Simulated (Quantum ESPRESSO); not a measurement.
# Simulated XPS, UPS and emission spectra of AgI, part 10 of 14

What would valence photoemission of AgI look like, and what sets its shape? Spin–orbit coupling is left out of the bands throughout.

Quantum ESPRESSO 7.5; DFT, LDA, plane waves, ultrasoft GBRV pseudopotentials, scalar-relativistic.

So far. Step 6 (Another volume: self-consistent run): The value for the gap on the k-mesh stays at 1.05 eV, as in step 2 (changed since: scale 1.04). Step 9 (Another volume: bands): The path shows a direct gap of 1.05 eV (valence top at Γ, conduction bottom at Γ).

The database entry behind the starting cell differs from later determinations by our own check (about 0.3 % short), so it need not match the best structure at ambient conditions.

### 11. Other settings: levels for the DOS

This step: DFT, LDA, plane waves, ultrasoft GBRV pseudopotentials, scalar-relativistic (Quantum ESPRESSO 7.5).

The levels for the density of states are solved on the fixed potential, without another SCF cycle.

nscf.in reads:

```
&control
  calculation = 'nscf'
  prefix = 'pes'
  outdir = './tmp'
  pseudo_dir = './pp'
  verbosity = 'high'
/
&system
  ibrav = 0
  nat = 2
  ntyp = 2
  ecutwfc = 40.0
  ecutrho = 200.0
  occupations = 'smearing'
  nbnd = 21
  smearing = 'fd'
  degauss = 0.00147
/
&electrons
  conv_thr = 1.2e-08
  mixing_beta = 0.5
  electron_maxstep = 120
  diago_full_acc = .true.
/
ATOMIC_SPECIES
I 126.9045 i_lda_v1.uspp.F.UPF
Ag 107.8682 ag_lda_v1.4.uspp.F.UPF
CELL_PARAMETERS angstrom
 0.000000000 3.236500000 3.236500000
 3.236500000 0.000000000 3.236500000
 3.236500000 3.236500000 0.000000000
ATOMIC_POSITIONS crystal
I 0.750000000 0.750000000 0.750000000
Ag 0.000000000 0.000000000 0.000000000
K_POINTS automatic
12 12 12 0 0 0
```

Started as:

```bash
$ OMP_NUM_THREADS=1 mpirun -n 4 pw.x -nk 4 -in nscf.in > nscf.out
```

Log:

```text
[banner, memory and clock lines left out]
Program PWSCF v.7.5 starts

          URL

     Atomic positions and unit cell read from directory:
     ./tmp/pes.save/

     Message from routine setup:
     using ibrav=0 with symmetry is DISCOURAGED, use correct ibrav instead

     G-vector sticks info

     bravais-lattice index     =            0
     lattice parameter (alat)  =       8.6495  a.u.
     unit-cell volume          =     457.5657 (a.u.)^3
     number of atoms/cell      =            2
     number of atomic types    =            2
     number of electrons       =        26.00
     number of Kohn-Sham states=           21
     kinetic-energy cutoff     =      40.0000  Ry
     charge density cutoff     =     200.0000  Ry
     Exchange-correlation=  SLA  PZ   NOGX NOGC
                           (   1   1   0   0   0   0   0)

     celldm(1)=   8.649470  celldm(2)=   0.000000  celldm(3)=   0.000000
     celldm(4)=   0.000000  celldm(5)=   0.000000  celldm(6)=   0.000000

     crystal axes: (cart. coord. in units of alat)
               a(1) = (   0.000000   0.707107   0.707107 )
               a(2) = (   0.707107   0.000000   0.707107 )
               a(3) = (   0.707107   0.707107   0.000000 )

     reciprocal axes: (cart. coord. in units 2 pi/alat)
               b(1) = ( -0.707107  0.707107  0.707107 )
               b(2) = (  0.707107 -0.707107  0.707107 )
               b(3) = (  0.707107  0.707107 -0.707107 )

     PseudoPot. # 1 for I  read from file:
     ./pp/i_lda_v1.uspp.F.UPF
     Pseudo is Ultrasoft + core correction, Zval =  7.0
     Generated by new atomic code, or converted to UPF format
     Using radial grid of  893 points,  6 beta functions with:
                l(1) =   0
                l(2) =   0
                l(3) =   1
                l(4) =   1
                l(5) =   2
                l(6) =   2
     Q(r) pseudized with  8 coefficients,  rinner =    1.500   1.500   1.500
                                                       1.500   1.500

     PseudoPot. # 2 for Ag read from file:
     ./pp/ag_lda_v1.4.uspp.F.UPF
     Pseudo is Ultrasoft + core correction, Zval = 19.0
     Generated by new atomic code, or converted to UPF format
     Using radial grid of  887 points,  6 beta functions with:
                l(1) =   0
                l(2) =   0
                l(3) =   1
                l(4) =   1
                l(5) =   2
                l(6) =   2
     Q(r) pseudized with  6 coefficients,  rinner =    1.300   1.300   1.300
                                                       1.300   1.300

     atomic species   valence    mass     pseudopotential
     I                 7.00   126.90450     I ( 1.00)
     Ag               19.00   107.86820     Ag( 1.00)

     24 Sym. Ops. (no inversion) found

                                    s                        frac. trans.

      isym =  1     identity

 cryst.   s( 1) = (     1          0          0      )
                  (     0          1          0      )
                  (     0          0          1      )

 cart.    s( 1) = (  1.0000000 -0.0000000  0.0000000 )
                  ( -0.0000000  1.0000000  0.0000000 )
                  ( -0.0000000  0.0000000  1.0000000 )

      isym =  2     180 deg rotation - cart. axis [0,0,1]

 cryst.   s( 2) = (     0          1         -1      )
                  (     1          0         -1      )
                  (     0          0         -1      )

 cart.    s( 2) = ( -1.0000000  0.0000000  0.0000000 )
                  (  0.0000000 -1.0000000  0.0000000 )
                  (  0.0000000 -0.0000000  1.0000000 )

      isym =  3     180 deg rotation - cart. axis [0,1,0]

 cryst.   s( 3) = (     0         -1          1      )
                  (     0         -1          0      )
                  (     1         -1          0      )

 cart.    s( 3) = ( -1.0000000 -0.0000000 -0.0000000 )
                  (  0.0000000  1.0000000 -0.0000000 )
                  (  0.0000000  0.0000000 -1.0000000 )

      isym =  4     180 deg rotation - cart. axis [1,0,0]

 cryst.   s( 4) = (    -1          0          0      )
                  (    -1          0          1      )
                  (    -1          1          0      )

 cart.    s( 4) = (  1.0000000  0.0000000 -0.0000000 )
                  ( -0.0000000 -1.0000000 -0.0000000 )
                  ( -0.0000000 -0.0000000 -1.0000000 )

      isym =  5     120 deg rotation - cart. axis [-1,-1,-1]

 cryst.   s( 5) = (     0          0          1      )
[...]
cart.    s( 5) = (  0.0000000  1.0000000 -0.0000000 )
[...]
isym =  6     120 deg rotation - cart. axis [-1,1,1]

 cryst.   s( 6) = (     1         -1          0      )
[...]
cart.    s( 6) = ( -0.0000000 -1.0000000 -0.0000000 )
[...]
isym =  7     120 deg rotation - cart. axis [1,1,-1]

 cryst.   s( 7) = (    -1          1          0      )
[...]
cart.    s( 7) = ( -0.0000000  1.0000000  0.0000000 )
[...]
isym =  8     120 deg rotation - cart. axis [1,-1,1]

 cryst.   s( 8) = (     0          0         -1      )
[...]
cart.    s( 8) = (  0.0000000 -1.0000000  0.0000000 )
[...]
isym =  9     120 deg rotation - cart. axis [1,1,1]

 cryst.   s( 9) = (     0          1          0      )
[...]
cart.    s( 9) = ( -0.0000000  0.0000000  1.0000000 )
[...]
isym = 10     120 deg rotation - cart. axis [-1,1,-1]

 cryst.   s(10) = (    -1          0          1      )
[...]
cart.    s(10) = (  0.0000000 -0.0000000  1.0000000 )
[...]
isym = 11     120 deg rotation - cart. axis [1,-1,-1]

 cryst.   s(11) = (     1          0         -1      )
[...]
cart.    s(11) = (  0.0000000  0.0000000 -1.0000000 )
[...]
isym = 12     120 deg rotation - cart. axis [-1,-1,1]

 cryst.   s(12) = (     0         -1          0      )
[...]
cart.    s(12) = ( -0.0000000 -0.0000000 -1.0000000 )
[...]
isym = 13     inv. 180 deg rotation - cart. axis [1,1,0]

 cryst.   s(13) = (     1          0         -1      )
[...]
cart.    s(13) = (  0.0000000 -1.0000000  0.0000000 )
[...]
isym = 14     inv. 180 deg rotation - cart. axis [1,-1,0]

 cryst.   s(14) = (     0          1          0      )
[...]
cart.    s(14) = ( -0.0000000  1.0000000  0.0000000 )
[...]
isym = 15     inv.  90 deg rotation - cart. axis [0,0,-1]

[...]
0.0000   0.0000   0.0000   0.0000   0.0000

          k = 0.1768 0.1768-0.1768 (  1949 PWs)   bands (ev):

   -85.0636 -48.6425 -48.6423 -48.6423  -7.4087   1.0340   1.1921   1.1921
     2.2577   2.2577   3.6273   5.0333   5.0333   7.7889  10.9396  11.5044
    11.5044  14.5569  14.6426  14.6426  17.4150

     occupation numbers
     1.0000   1.0000   1.0000   1.0000   1.0000   1.0000   1.0000   1.0000
     1.0000   1.0000   1.0000   1.0000   1.0000   0.0000   0.0000   0.0000
     0.0000   0.0000   0.0000   0.0000   0.0000

          k = 0.2357 0.2357-0.2357 (  1940 PWs)   bands (ev):

[...]
11.5676  14.3018  15.0390  15.0390  18.6849

     occupation numbers
[...]
0.0000   0.0000   0.0000   0.0000   0.0000

          k = 0.2946 0.2946-0.2946 (  1937 PWs)   bands (ev):

[...]
12.1240  14.2734  15.7715  15.7715  17.9903

     occupation numbers
[...]
0.0000   0.0000   0.0000   0.0000   0.0000

          k =-0.3536-0.3536 0.3536 (  1946 PWs)   bands (ev):

[...]
12.3861  14.3689  16.3515  16.3515  17.4125

     occupation numbers
[...]
0.0000   0.0000   0.0000   0.0000   0.0000

          k = 0.1179 0.0000-0.0000 (  1957 PWs)   bands (ev):

[...]
11.2289  14.3807  14.7456  15.6125  16.4944

     occupation numbers
[...]
0.0000   0.0000   0.0000   0.0000   0.0000

          k = 0.1768 0.0589-0.0589 (  1968 PWs)   bands (ev):

[...]
occupation numbers
[...]
k = 0.2357 0.1179-0.1179 (  1954 PWs)   bands (ev):

[...]
occupation numbers
[...]
k = 0.2946 0.1768-0.1768 (  1959 PWs)   bands (ev):

[...]
occupation numbers
[...]
k = 0.3536 0.2357-0.2357 (  1954 PWs)   bands (ev):

[...]
occupation numbers
[...]
k =-0.2946-0.4125 0.4125 (  1956 PWs)   bands (ev):

[...]
occupation numbers
[...]
k =-0.2357-0.3536 0.3536 (  1953 PWs)   bands (ev):

[...]
occupation numbers
[...]
k =-0.1768-0.2946 0.2946 (  1952 PWs)   bands (ev):

[...]
occupation numbers
[...]
k =-0.1179-0.2357 0.2357 (  1960 PWs)   bands (ev):

[...]
occupation numbers
[...]
k =-0.0589-0.1768 0.1768 (  1953 PWs)   bands (ev):

[...]
k =-0.0000-0.1179 0.1179 (  1959 PWs)   bands (ev):

[...]
k = 0.2357 0.0000-0.0000 (  1960 PWs)   bands (ev):

[...]
k = 0.2946 0.0589-0.0589 (  1965 PWs)   bands (ev):

[...]
k = 0.3536 0.1179-0.1179 (  1955 PWs)   bands (ev):

[...]
k = 0.4125 0.1768-0.1768 (  1955 PWs)   bands (ev):

[...]
k =-0.2357-0.4714 0.4714 (  1954 PWs)   bands (ev):

[...]
k =-0.1768-0.4125 0.4125 (  1967 PWs)   bands (ev):

[...]
k =-0.1179-0.3536 0.3536 (  1952 PWs)   bands (ev):

[...]
k =-0.0589-0.2946 0.2946 (  1954 PWs)   bands (ev):

[...]
k = 0.0000-0.2357 0.2357 (  1957 PWs)   bands (ev):

[...]
k = 0.3536 0.0000 0.0000 (  1964 PWs)   bands (ev):

[...]
k = 0.4125 0.0589-0.0589 (  1968 PWs)   bands (ev):

[...]
k = 0.4714 0.1179-0.1179 (  1958 PWs)   bands (ev):

[...]
k =-0.1768-0.5303 0.5303 (  1949 PWs)   bands (ev):

[...]
k =-0.1179-0.4714 0.4714 (  1956 PWs)   bands (ev):

[...]
k =-0.0589-0.4125 0.4125 (  1951 PWs)   bands (ev):

[...]
k = 0.0000-0.3536 0.3536 (  1959 PWs)   bands (ev):

[...]
k = 0.4714 0.0000-0.0000 (  1980 PWs)   bands (ev):

[...]
k = 0.5303 0.0589-0.0589 (  1961 PWs)   bands (ev):

[...]
k =-0.1179-0.5893 0.5893 (  1965 PWs)   bands (ev):

[...]
k =-0.0589-0.5303 0.5303 (  1946 PWs)   bands (ev):

[...]
k = 0.5893 0.0000-0.0000 (  1980 PWs)   bands (ev):

[...]
k = 0.0000-0.5893 0.5893 (  1948 PWs)   bands (ev):

[...]
k =-0.7071 0.0000 0.0000 (  1964 PWs)   bands (ev):

[...]
k = 0.2357 0.1179 0.0000 (  1964 PWs)   bands (ev):

[...]
k = 0.2946 0.1768-0.0589 (  1959 PWs)   bands (ev):

[...]
k = 0.3536 0.2357-0.1179 (  1949 PWs)   bands (ev):

[...]
k = 0.3536 0.1179 0.0000 (  1963 PWs)   bands (ev):

[...]
k = 0.4125 0.1768-0.0589 (  1955 PWs)   bands (ev):

[...]
k = 0.0000-0.2357 0.3536 (  1946 PWs)   bands (ev):

[...]
k = 0.4714 0.1179-0.0000 (  1957 PWs)   bands (ev):

[...]
k = 0.0000-0.3536 0.4714 (  1958 PWs)   bands (ev):

[...]
k =-0.1179-0.5893 0.7071 (  1962 PWs)   bands (ev):

[...]
k =-0.0589-0.5303 0.6482 (  1955 PWs)   bands (ev):

[...]
k =-0.0000-0.4714 0.5893 (  1935 PWs)   bands (ev):

[...]
k =-0.7071 0.1179-0.0000 (  1952 PWs)   bands (ev):

[...]
k =-0.2357-0.4714 0.7071 (  1961 PWs)   bands (ev):

[...]
occupation numbers
[...]
k =-0.1768-0.4125 0.6482 (  1955 PWs)   bands (ev):

[...]
occupation numbers
[...]
k =-0.1179-0.3536 0.5893 (  1944 PWs)   bands (ev):

[...]
occupation numbers
[...]
k =-0.1179-0.4714 0.7071 (  1952 PWs)   bands (ev):

[...]
occupation numbers
[...]
k =-0.0589-0.4125 0.6482 (  1943 PWs)   bands (ev):

[...]
12.7722  14.7886  16.5522  17.2441  18.0643

     occupation numbers
[...]
0.0000   0.0000   0.0000   0.0000   0.0000

          k = 0.0000-0.3536 0.5893 (  1940 PWs)   bands (ev):

[...]
12.8947  14.5040  16.0212  17.9856  18.0570

     occupation numbers
[...]
0.0000   0.0000   0.0000   0.0000   0.0000

          k =-0.7071 0.2357 0.0000 (  1940 PWs)   bands (ev):

   -85.0636 -48.6426 -48.6425 -48.6423  -7.1540   0.9971   1.4795   1.6098
     2.2510   2.5127   2.5160   3.2910   3.6932   9.7565   9.7735  12.5599
    12.6921  15.2023  17.0675  17.0739  17.3105

     occupation numbers
     1.0000   1.0000   1.0000   1.0000   1.0000   1.0000   1.0000   1.0000
     1.0000   1.0000   1.0000   1.0000   1.0000   0.0000   0.0000   0.0000
     0.0000   0.0000   0.0000   0.0000   0.0000

          k =-0.7071 0.3536 0.0000 (  1964 PWs)   bands (ev):

   -85.0636 -48.6428 -48.6426 -48.6425  -7.1538   1.1555   1.3459   1.6084
     2.1944   2.4838   2.5852   3.1793   3.7215  10.0650  10.4554  11.6302
    12.2984  15.2843  16.9439  17.2144  17.3028

     occupation numbers
     1.0000   1.0000   1.0000   1.0000   1.0000   1.0000   1.0000   1.0000
     1.0000   1.0000   1.0000   1.0000   1.0000   0.0000   0.0000   0.0000
     0.0000   0.0000   0.0000   0.0000   0.0000

     the Fermi energy is     5.9569 ev
     (compare with:     5.9834 eV, computed in scf)

     XML data file, pseudopotentials, collected wavefunctions

                                        0.00s GPU  (     678 calls)
```

Run time: 9 s. Hardware: 4 MPI ranks of Intel Xeon Platinum 8488C (Sapphire Rapids), shared host; 35 s of CPU time.

The run finished; it serves as a test, and its numbers are not taken as the result.

(Part 10 of 14 ends here.)

[Logs are printed without paths, hosts, clocks, repeated set-up lines and the standing remarks that a program may print on its own settings, such as how far it seeks lower states.]

[Hosts, paths, dates, database ids (printed as entryN), source tags and the programs' standing remarks are cut or masked in the printed files.]

[Maps of the electrostatic potential energy from the unnamed code leave out the sawtooth potential of an applied field or a dipole correction, so their vacuum need not be flat; work functions include it.]

[Peak lists hold at most the 14 tallest peaks of each spectrum; further lines can be left out.]
